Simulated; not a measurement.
**Angle-resolved view of the (100) face of fcc Ir (6-atom slab)**

Aim: the bands that angle-resolved photoemission would see on the (100) face of fcc Ir (6-atom slab), and the vacuum level. Spin–orbit coupling is left out of the bands unless a step names it.

Calculated with an electronic-structure code; DFT, PBEsol, plane-wave PAW, scalar-relativistic; PAW set soft_1.

Most raw output is cut from this account.

The database entry behind the starting cell differs from later determinations by our own check (0.1 to 0.3 % short, probably kX units), so it need not match the best structure at ambient conditions.

**1. Set-up**

The structure is cubic, space group Fm-3m (No. 225). The conventional cell has a = 3.831 Å, b = 3.831 Å, c = 3.831 Å, α = 90.00°, β = 90.00°, γ = 90.00°. Nearest to Ir lie 12 Ir at 2.71 Å.

**2. The crystal that the slab is cut from**

The crystal itself, as given and without relaxation, is the reference for what the surface changes.

File input.yaml:

```yaml
crystal:
  lattice:
    - [0.0, 1.9156, 1.9156]
    - [1.9156, 0.0, 1.9156]
    - [1.9156, 1.9156, 0.0]
  atoms:
    - { symbol: Ir, position: [0.0, 0.0, 0.0] }
kpoints:
  mp_grid: { grid: [10, 10, 10] }
scf:
  occupations: { method: fermi_dirac, width: 0.05 }
  n_extra_bands: 4
hamiltonian:
  xc: pbesol
  pseudopotentials: { kind: paw, paw: { folder: soft_1 }, xc_functional: pbe }
output:
  forces: true
  stress: true
```

Started as:

```sh
dft run input.yaml --threads 4 --pin off --max-ram 22528MiB --backend cpu --events-out ev --progress --plain --runs-dir out
```

Run time: 0.41 s. Hardware: 4 threads of Arm Neoverse V1, shared host; peak memory 0.25 GiB; 0.92 s of CPU time.

This step gave:

- free energy: -11800.4523 eV
- energy at zero smearing: -11800.4479 eV
- smearing term TS: 0.008851 eV
- Fermi energy: 25.91 eV
- symmetry operations: 48
- pressure: -0.2412 GPa

The run ends at a pressure of -0.24 GPa.

**3. Relaxing the atoms**

System of this step: Ir. The cell holds 6 atoms: 6 Ir. Cell: a = 2.709 Å, b = 3.831 Å, c = 22.578 Å, α = 90.0°, β = 90.0°, γ = 135.0°. It derives from Ir. How the cell was made: stoichiometric; both faces alike. Regions: L1, 1 atom (1 Ir); L2, 1 atom (1 Ir); L3, 1 atom (1 Ir); mid, 1 atom (1 Ir); rest, 2 atoms (2 Ir). Vacuum lies along c.

Levels and vacuum steps follow bond lengths, so the atoms are relaxed first. 2 atoms are held to stand for the bulk.

File input.yaml:

```yaml
crystal:
  lattice:
    - [2.7090675001, 0.0, 0.0]
    - [-2.7090675001, 2.7090675001, 0.0]
    - [0.0, 0.0, 22.578]
  atoms:
    - { symbol: Ir, position: [1.0, 1.0, 0.712109133] }
    - { symbol: Ir, position: [1.0, 0.5, 0.62726548] }
    - { symbol: Ir, position: [1.0, 1.0, 0.542421827] }
    - { symbol: Ir, position: [1.0, 0.5, 0.457578173] }
    - { symbol: Ir, position: [1.0, 1.0, 0.37273452] }
    - { symbol: Ir, position: [1.0, 0.5, 0.287890867] }
kpoints:
  mp_grid: { grid: [16, 16, 1] }
scf:
  occupations: { method: fermi_dirac, width: 0.05 }
  n_extra_bands: 8
hamiltonian:
  xc: pbesol
  pseudopotentials: { kind: paw, paw: { folder: soft_1 }, xc_functional: pbe }
output:
  forces: true
  write_potential: true
  volumetric_format: []
relax:
  f_tol: 0.03
  max_steps: 45
  constraints: [{ sites: [2, 3] }]
```

It took 30 s on 4 threads; peak memory 0.72 GiB.

Relaxation path:

| step | energy less that of the first step (eV) | largest force component (eV/Å) |
| --- | --- | --- |
| 1 | 0.0000 | 1.0839 |
| 2 | 0.0324 | 1.5500 |
| 3 | -0.1152 | 0.2101 |
| 4 | -0.1176 | 0.0135 |
| 5 | -0.1176 | 0.0137 |

Relaxation step 2 was tried and not accepted.

Forces are held to the 16 operations that the run works with; a distortion that breaks them can't arise in this run.

The atoms that moved most (Å):

| atom | dx | dy | dz | length |
| --- | --- | --- | --- | --- |
| Ir6 | 0.000 | 0.000 | 0.091 | 0.091 |
| Ir1 | 0.000 | 0.000 | -0.091 | 0.091 |
| Ir2 | 0.000 | 0.000 | 0.011 | 0.011 |
| Ir5 | 0.000 | 0.000 | -0.011 | 0.011 |

This step gave:

```
free energy               : -70799.6655 eV
energy at zero smearing   : -70799.6387 eV
smearing term TS          : 0.05375 eV
Fermi energy              : 10.31 eV
symmetry operations       : 16
work function, upper face : 5.687 eV
work function, lower face : 5.687 eV
```

The relaxation ends 20 meV an atom lower, with a largest force component of 0.014 eV/Å on the free atoms.

**4. Bands by layer**

This is the main run. States are solved along the surface zone's path and weighed by where they lie along the normal, since photoemission sees the top layers.

File input.yaml:

```yaml
crystal:
  lattice:
    - [2.7090675001, 0.0, 0.0]
    - [-2.7090675001, 2.7090675001, 0.0]
    - [0.0, 0.0, 22.578]
  atoms:
    - { symbol: Ir, position: [1.0, 1.0, 0.7080574369] }
    - { symbol: Ir, position: [1.0, 0.5, 0.6277659428] }
    - { symbol: Ir, position: [1.0, 1.0, 0.542421827] }
    - { symbol: Ir, position: [1.0, 0.5, 0.457578173] }
    - { symbol: Ir, position: [1.0, 1.0, 0.3722340572] }
    - { symbol: Ir, position: [1.0, 0.5, 0.2919425631] }
kpoints:
  mp_grid: { grid: [20, 20, 1] }
scf:
  occupations: { method: fermi_dirac, width: 0.05 }
  n_extra_bands: 8
hamiltonian:
  xc: pbesol
  pseudopotentials: { kind: paw, paw: { folder: soft_1 }, xc_functional: pbe }
output:
  forces: true
  write_potential: true
  volumetric_format: []
  dos:
    projected: true
    de: 0.05
    e_range: [-30, 12]
    method: { smearing: { sigma: 0.15, scheme: gaussian } }
  eigenstates:
    kpoints:
      - [0.5, 0.0, 0.0]
      - [0.45833333, 0.0, 0.0]
      - [0.41666667, 0.0, 0.0]
      - [0.375, 0.0, 0.0]
      - [0.33333333, 0.0, 0.0]
      - [0.29166667, 0.0, 0.0]
      # [... 29 more points ...]
      - [0.05555556, 0.05555556, 0.0]
      - [0.02777778, 0.02777778, 0.0]
    e_range: [-8.0, 4.0]
    unfold:
      supercell_matrix: [[1, 0, 0], [0, 1, 0], [0, 0, 1]]
      layers:
        axis: 3
        edges: [0.114779, 0.414906, 0.415006, 0.584994, 0.585094, 0.885221]
```

The job ended after 20 s (4 threads; peak memory 0.79 GiB; 79 s of CPU time).

Numbers from this step:

* free energy: -70799.6773 eV
* energy at zero smearing: -70799.6540 eV
* smearing term TS: 0.04660 eV
* zero of energy: Fermi level
* share of occupied states in no projected shell: 0.0213 of the occupied states in the window
* DOS at the Fermi level: 5.641 states/eV/cell
* work function, upper face: 5.683 eV
* work function, lower face: 5.683 eV

A(k,E), total over k along the path and E. Zero: Fermi level.

Values in eV⁻¹, 12 rows by 16 columns, each cell a mean:
```
4.9 2.6 1.9 3.5 4.6 3.5 4.9 3.6 3.4 3.1 4.2 2.8 3.5 4.6 3.5 4.9
4.3 3.7 2.3 3.5 3.3 2.9 2.9 2.6 2.8 3.2 2.3 3.1 3.8 3.3 2.9 2.9
1.8 4.9 3.6 4.6 4.2 4.1 3.2 3.5 3.4 4.3 3.0 3.4 4.2 4.2 4.1 3.2
3.2 5.2 4.0 4.5 5.3 3.1 1.7 1.5 3.2 5.3 2.5 3.5 4.8 5.3 3.1 1.7
1.3 2.4 5.5 4.1 3.4 3.7 3.2 3.1 3.9 2.0 4.3 3.5 3.8 3.4 3.7 3.2
0.5 1.3 3.9 3.0 3.2 4.7 4.1 3.9 2.4 1.6 2.4 5.3 3.1 3.2 4.7 4.1
2.1 2.0 3.1 5.3 4.8 6.5 7.2 5.9 3.4 2.7 4.0 4.0 5.4 4.8 6.5 7.2
0.5 3.0 2.9 1.9 1.9 3.2 4.9 5.8 3.7 1.9 3.0 4.0 2.0 1.9 3.2 4.9
2.5 3.6 4.7 1.5 1.4 1.9 1.4 1.8 3.8 3.8 3.6 3.4 1.6 1.4 1.9 1.4
2.9 4.5 4.6 1.6 1.3 1.5 1.6 2.1 3.8 4.0 3.4 3.2 1.6 1.3 1.5 1.6
4.2 4.3 2.0 3.3 2.5 2.9 1.5 1.3 3.6 5.1 4.5 2.4 3.2 2.5 2.9 1.5
4.3 1.9 1.1 2.6 3.1 1.7 2.3 2.8 2.0 1.7 1.8 1.6 2.5 3.1 1.7 2.3
```
Columns: k along the path (Å⁻¹) from 0 to 6.55 (not evenly spaced); rows upwards: E (eV) from -7.7 to 1.19.

A(k,E), top over k along the path and E. Zero: Fermi level.

Values in eV⁻¹, 12 rows by 16 columns, each cell a mean:
```
1.54 0.94 0.69 1.36 1.84 1.26 1.76 1.25 1.08 0.99 1.24 1.00 1.35 1.84 1.26 1.76
1.71 1.20 0.90 1.24 1.04 1.06 1.14 0.97 0.84 1.04 0.81 1.09 1.31 1.04 1.06 1.14
0.65 1.86 1.26 1.54 1.41 1.39 1.02 1.21 1.37 1.68 1.25 1.26 1.41 1.41 1.39 1.02
0.96 1.79 1.50 1.62 1.88 1.01 0.58 0.56 1.23 2.00 0.93 1.15 1.71 1.88 1.01 0.58
0.44 0.79 1.64 1.30 1.04 1.42 1.04 0.99 1.39 0.62 1.57 1.22 1.23 1.04 1.42 1.04
0.18 0.39 1.46 0.97 1.08 1.83 1.51 1.38 0.83 0.47 0.79 1.92 1.01 1.08 1.83 1.51
0.67 0.66 1.10 1.73 1.50 1.86 2.50 2.11 1.02 0.80 1.13 1.31 1.75 1.50 1.86 2.50
0.18 1.02 0.91 0.63 0.68 0.89 1.33 1.67 1.14 0.65 0.89 1.17 0.64 0.68 0.89 1.33
0.83 1.21 1.43 0.41 0.36 0.60 0.39 0.50 1.34 1.34 1.32 1.07 0.43 0.36 0.60 0.39
1.11 1.56 1.58 0.49 0.40 0.50 0.54 0.71 1.29 1.43 1.21 1.12 0.51 0.40 0.50 0.54
1.49 1.29 0.56 1.28 0.97 1.13 0.56 0.47 1.11 1.49 1.36 0.77 1.24 0.97 1.13 0.56
1.18 0.48 0.38 0.76 1.06 0.46 0.83 0.95 0.51 0.42 0.44 0.50 0.74 1.06 0.46 0.83
```
Columns: k along the path (Å⁻¹) from 0 to 6.55 (not evenly spaced); rows upwards: E (eV) from -7.7 to 1.19.

A(k,E), middle over k along the path and E. Zero: Fermi level.

Ten even steps from '0' (0.12 eV⁻¹) to '9' (3.53 eV⁻¹), each cell a mean:
```
351111112234442211562212122344
552101232113223622334111221232
135101222111102233103123221110
013211224422111032111222243221
013224442241451123101123423314
333323545422211012101245554222
324422233411000134211232334110
111553333222001243312333232210
010375343113343220332223431133
001033222212433310024422222123
001013323333113202211333233331
212114634796334322452366357963
011222354368763432344333543687
001312111244886531015521112448
001342100233445321133431012334
223353121112002323223321211120
122352000110001222123310001100
112532111110111233223211111101
124532110101111255431220101011
245213201210000245772122011100
753102222221111422343122222211
441100222210113101001112221111
```
Columns: k along the path (Å⁻¹) from 0 to 6.55 (not evenly spaced); rows upwards: E (eV) from -7.7 to 1.19.

Peaks of A(k,E) at the labelled points: for each region the eleven nearest the zero at most, each over 6 % of that point's highest, and the highest may be left out; weight and spread sum the levels within three half widths or 0.3 eV, so near peaks share levels. Peaks of the spectral function, the first 40 of 142 rows:

| point | weight on | E (eV) | A (1/eV) | weight near the peak | rms spread of levels (eV) |
| --- | --- | --- | --- | --- | --- |
| (½,0) | total | -6.48 | 5.117 | 2 | 0 |
| (½,0) | total | -5.92 | 4.891 | 2 | 0 |
| (½,0) | total | -5.22 | 4.598 | 2 | 0 |
| (½,0) | total | -3.46 | 4.383 | 2 | 0 |
| (½,0) | total | -1.48 | 5.278 | 4 | 0.151 |
| (½,0) | total | -1.22 | 5.303 | 4 | 0.151 |
| (½,0) | total | -0.02 | 4.894 | 2 | 0 |
| (½,0) | total | 0.66 | 7.211 | 4 | 0.08 |
| (½,0) | top | -6.48 | 2.051 | 0.833 | 0 |
| (½,0) | top | -5.92 | 1.915 | 0.795 | 0 |
| (½,0) | top | -5.22 | 1.478 | 0.635 | 0 |
| (½,0) | top | -3.46 | 1.372 | 0.624 | 0 |
| (½,0) | top | -1.5 | 1.871 | 1.254 | 0.148 |
| (½,0) | top | -1.22 | 1.468 | 1.254 | 0.148 |
| (½,0) | top | -0.02 | 2.142 | 0.911 | 0 |
| (½,0) | top | 0.64 | 2.364 | 1.288 | 0.079 |
| (½,0) | middle | -7.14 | 3.511 | 1.758 | 0.053 |
| (½,0) | middle | -6.48 | 1.011 | 0.332 | 0 |
| (½,0) | middle | -5.92 | 1.061 | 0.409 | 0 |
| (½,0) | middle | -5.2 | 1.642 | 0.731 | 0 |
| (½,0) | middle | -3.46 | 1.638 | 0.751 | 0 |
| (½,0) | middle | -1.46 | 1.542 | 1.49 | 0.142 |
| (½,0) | middle | -1.2 | 2.385 | 1.49 | 0.142 |
| (½,0) | middle | 0 | 0.611 | 0.177 | 0 |
| (½,0) | middle | 0.7 | 2.559 | 1.423 | 0.079 |
| Γ | total | -4.2 | 3.192 | 2 | 0.162 |
| Γ | total | -3.74 | 5.971 | 3 | 0.077 |
| Γ | total | -3.18 | 5.163 | 2 | 0 |
| Γ | total | -2.72 | 3.484 | 2 | 0.165 |
| Γ | total | -2.36 | 3.941 | 4 | 0.254 |
| Γ | total | -2.12 | 5.399 | 3 | 0.135 |
| Γ | total | -1.16 | 6.982 | 5 | 0.211 |
| Γ | total | -0.72 | 6.423 | 6 | 0.291 |
| Γ | total | -0.3 | 3.373 | 3 | 0.191 |
| Γ | total | 0.6 | 6.25 | 5 | 0.208 |
| Γ | total | 0.96 | 6.535 | 5 | 0.194 |
| Γ | top | -3.76 | 1.605 | 0.79 | 0.081 |
| Γ | top | -3.18 | 2.059 | 0.847 | 0 |
| Γ | top | -2.72 | 1.052 | 0.506 | 0.163 |
| Γ | top | -2.12 | 1.645 | 0.83 | 0.126 |

The DOS has structure finer than the step of the table below, so its rows give means over 0.5 eV, whole bins alone (the curve runs from -12.7 to 1.02 eV). Peaks (eV: height): total -3.58: 10.8, -2.17: 8.10, -0.97: 8.17, 0.82: 8.76; Ir 5d -3.58: 9.95, -2.17: 7.51, -0.97: 7.49, 0.82: 8.25; Ir 6s -7.67: 1.33, -3.67: 0.542; Ir 6p* -3.67: 0.347, -2.67: 0.319, -2.08: 0.221, -0.97: 0.288.

* holds the states left over by the projection beside any projected weight of its own. The DOS by E, zero at the Fermi level; means over each step; values in states/eV/cell:

| E (eV) | total | Ir 5d | Ir 6s | Ir 6p* |
| --- | --- | --- | --- | --- |
| -11.5 | 1.8e-5 | 0 | 1.8e-5 | 0 |
| -11.0 | 0.0566 | 1.4e-4 | 0.0560 | 4.0e-4 |
| -10.5 | 0.218 | 0.00146 | 0.214 | 0.00226 |
| -10.0 | 0.313 | 0.00658 | 0.302 | 0.00501 |
| -9.5 | 0.512 | 0.0215 | 0.480 | 0.0101 |
| -9.0 | 0.593 | 0.0510 | 0.528 | 0.0132 |
| -8.5 | 0.894 | 0.166 | 0.708 | 0.0202 |
| -8.0 | 2.18 | 1.04 | 1.11 | 0.0334 |
| -7.5 | 3.88 | 2.57 | 1.26 | 0.0490 |
| -7.0 | 6.26 | 4.97 | 1.22 | 0.0709 |
| -6.5 | 6.90 | 5.88 | 0.925 | 0.0942 |
| -6.0 | 6.03 | 5.32 | 0.604 | 0.112 |
| -5.5 | 5.29 | 4.93 | 0.220 | 0.139 |
| -5.0 | 6.42 | 6.03 | 0.226 | 0.164 |
| -4.5 | 6.11 | 5.60 | 0.349 | 0.159 |
| -4.0 | 7.27 | 6.59 | 0.447 | 0.235 |
| -3.5 | 10.1 | 9.30 | 0.481 | 0.296 |
| -3.0 | 6.46 | 5.99 | 0.291 | 0.182 |
| -2.5 | 6.91 | 6.34 | 0.327 | 0.244 |
| -2.0 | 7.24 | 6.67 | 0.372 | 0.197 |
| -1.5 | 6.49 | 5.95 | 0.346 | 0.192 |
| -1.0 | 7.55 | 6.91 | 0.382 | 0.263 |
| -0.5 | 7.11 | 6.50 | 0.383 | 0.223 |
| 0.0 | 5.92 | 5.41 | 0.362 | 0.151 |
| 0.5 | 7.63 | 7.11 | 0.350 | 0.172 |

Sums over each group's atoms; a table of it gives point samples, which can step over narrow peaks. The DOS of the group by E, zero at the Fermi level; 7 of 10 lines; values in states/eV:

| E (eV) | other layers: Ir 5d | layer 1: Ir 5d | layer 2: Ir 5d | layer 3: Ir 5d | middle: Ir 5d | other layers: Ir 6s | layer 1: Ir 6s |
| --- | --- | --- | --- | --- | --- | --- | --- |
| -12.62 | 0 | 0 | 0 | 0 | 0 | 0 | 0 |
| -12.03 | 0 | 0 | 0 | 0 | 0 | 0 | 0 |
| -11.62 | 0 | 0 | 0 | 0 | 0 | 0 | 0 |
| -11.03 | 1.9e-5 | 5.6e-6 | 1.3e-5 | 2.7e-6 | 2.7e-6 | 0.00464 | 7.8e-4 |
| -10.43 | 6.3e-4 | 3.3e-4 | 3.0e-4 | 1.3e-4 | 1.3e-4 | 0.0437 | 0.00721 |
| -9.82 | 0.00430 | 0.00132 | 0.00298 | 0.00146 | 0.00146 | 0.122 | 0.0268 |
| -9.43 | 0.00668 | 0.00244 | 0.00424 | 0.00392 | 0.00392 | 0.144 | 0.0329 |
| -8.82 | 0.0186 | 0.00735 | 0.0112 | 0.0148 | 0.0148 | 0.168 | 0.0354 |
| -8.22 | 0.0928 | 0.0252 | 0.0676 | 0.0884 | 0.0884 | 0.270 | 0.0728 |
| -7.83 | 0.388 | 0.0740 | 0.314 | 0.433 | 0.433 | 0.341 | 0.0995 |
| -7.22 | 1.05 | 0.236 | 0.814 | 0.834 | 0.834 | 0.386 | 0.130 |
| -6.62 | 1.75 | 0.503 | 1.25 | 0.869 | 0.869 | 0.393 | 0.254 |
| -6.03 | 1.87 | 0.590 | 1.28 | 0.846 | 0.846 | 0.240 | 0.203 |
| -5.62 | 1.44 | 0.613 | 0.831 | 0.682 | 0.682 | 0.0863 | 0.0521 |
| -5.03 | 2.06 | 0.931 | 1.13 | 1.17 | 1.17 | 0.0740 | 0.0523 |
| -4.42 | 1.66 | 0.754 | 0.906 | 1.29 | 1.29 | 0.117 | 0.0802 |
| -3.83 | 2.23 | 1.02 | 1.21 | 1.54 | 1.54 | 0.155 | 0.0876 |
| -3.42 | 3.12 | 1.48 | 1.63 | 1.65 | 1.65 | 0.146 | 0.0763 |
| -2.83 | 2.09 | 1.37 | 0.722 | 0.702 | 0.702 | 0.0969 | 0.0488 |
| -2.23 | 2.32 | 1.60 | 0.713 | 1.19 | 1.19 | 0.116 | 0.102 |
| -1.82 | 1.99 | 1.23 | 0.760 | 1.13 | 1.13 | 0.139 | 0.116 |
| -1.23 | 2.18 | 1.32 | 0.852 | 0.966 | 0.966 | 0.160 | 0.124 |
| -0.62 | 2.40 | 1.53 | 0.865 | 0.789 | 0.789 | 0.153 | 0.112 |
| -0.03 | 1.90 | 1.06 | 0.831 | 0.744 | 0.744 | 0.162 | 0.123 |
| 0.38 | 2.21 | 1.13 | 1.08 | 1.06 | 1.06 | 0.154 | 0.107 |
| 0.97 | 2.40 | 1.12 | 1.27 | 1.31 | 1.31 | 0.162 | 0.107 |

This run's widths, added to any smearing of the DOS itself: Gaussian 0.35 eV, Lorentzian 0.2 eV plus 0.08 an eV of depth. Intensity against binding energy, zero at the Fermi level; values in % of the maximum within 13 eV:

| binding energy (eV) | 21.2 eV | 40.8 eV | 1486.7 eV | 5414.7 eV |
| --- | --- | --- | --- | --- |
| -1 | 4.07 | 4.05 | 3.88 | 3.83 |
| 0 | 47.1 | 48.1 | 44.2 | 43.3 |
| 1 | 95.6 | 99.0 | 89.2 | 87.1 |
| 2 | 91.9 | 94.9 | 86.4 | 84.6 |
| 3 | 91.5 | 91.2 | 86.9 | 85.4 |
| 4 | 82.5 | 71.1 | 84.9 | 85.8 |
| 5 | 69.1 | 59.1 | 71.1 | 71.6 |
| 6 | 61.1 | 49.5 | 64.2 | 65.5 |
| 7 | 45.7 | 32.7 | 51.2 | 54.1 |
| 8 | 16.5 | 11.1 | 19.8 | 22.2 |
| 9 | 5.13 | 3.74 | 6.34 | 7.62 |
| 10 | 2.46 | 1.88 | 3.08 | 3.82 |
| 11 | 1.48 | 1.17 | 1.75 | 2.05 |
| 12 | - | 0.818 | 1.13 | 1.24 |

Maxima picked by a test of local sharpness, so broad peaks and shoulders can be missing; peaks within 0.45 eV of a curve's cut are left out. Valence peaks, by row:

| photon energy (eV) | binding energy (eV) | height (% of the maximum within 13 eV) | main shell | its share (%) |
| --- | --- | --- | --- | --- |
| 21.2 | 6.15 | 61.4 | Ir 5d | 99.57 |
| 21.2 | 5.05 | 69.15 | Ir 5d | 99.69 |
| 21.2 | 3.45 | 100 | Ir 5d | 99.69 |
| 21.2 | 2.2 | 93.45 | Ir 5d | 99.7 |
| 21.2 | 0.9 | 96.03 | Ir 5d | 99.66 |
| 40.8 | 5.05 | 59.27 | Ir 5d | 99.91 |
| 40.8 | 3.3 | 92.11 | Ir 5d | 99.92 |
| 40.8 | 2.4 | 97.93 | Ir 5d | 99.93 |
| 40.8 | 0.85 | 100 | Ir 5d | 99.91 |
| 1487 | 6.2 | 65 | Ir 5d | 97.88 |
| 1487 | 3.5 | 100 | Ir 5d | 99.07 |
| 1487 | 2.15 | 87.25 | Ir 5d | 99.07 |
| 1487 | 0.95 | 89.42 | Ir 5d | 99.02 |
| 5415 | 6.25 | 66.73 | Ir 5d | 95.37 |
| 5415 | 3.5 | 100 | Ir 5d | 97.94 |
| 5415 | 2.15 | 85.3 | Ir 5d | 97.97 |
| 5415 | 0.95 | 87.29 | Ir 5d | 97.86 |

From the Fermi level. The planar mean, electrostatic potential by z:

z (Å), planar mean, electrostatic potential (eV) and a bar from the least value:
```
      0.0        5.7 ##############################
      0.5        5.7 ##############################
      1.0        5.7 ##############################
      1.5        5.7 ##############################
      2.0        5.7 ##############################
      2.5        5.7 ##############################
      3.0        5.7 ##############################
      3.5        5.7 ##############################
      4.0        5.6 ##############################
      4.5        5.4 ##############################
      5.0        4.7 #############################
      5.5        1.9 ##########################
      6.0       -9.8 #############
      6.5      -20.9 #
      7.0      -16.1 ######
      7.5       -6.6 ################
      8.0      -16.7 #####
      8.5      -21.5 
      9.0      -11.5 ###########
      9.5       -6.0 #################
     10.0      -18.1 ####
     10.5      -20.7 #
     11.0       -9.4 #############
     11.5       -7.7 ###############
     12.0      -19.7 ##
     12.5      -19.5 ##
     13.0       -7.4 ################
     13.5       -9.4 #############
     14.0      -20.8 #
     14.5      -18.4 ###
     15.0       -7.2 ################
     15.5      -14.3 ########
     16.0      -21.2 
     16.5      -12.3 ##########
     17.0        0.8 #########################
     17.5        4.5 #############################
     18.0        5.4 ##############################
     18.5        5.6 ##############################
     19.0        5.7 ##############################
     19.5        5.7 ##############################
     20.0        5.7 ##############################
     20.5        5.7 ##############################
     21.0        5.7 ##############################
     21.5        5.7 ##############################
     22.0        5.7 ##############################
```

(Continued in part 2 of 2.)

[Logs are printed without paths, hosts, clocks, repeated set-up lines and the standing remarks that a program may print on its own settings, such as how far it seeks lower states.]

[Hosts, paths, dates, database ids (printed as entryN), source tags and the programs' standing remarks are cut or masked in the printed files.]

[Maps of the electrostatic potential energy from the program leave out the sawtooth potential of an applied field or a dipole correction, so their vacuum need not be flat; work functions include it.]
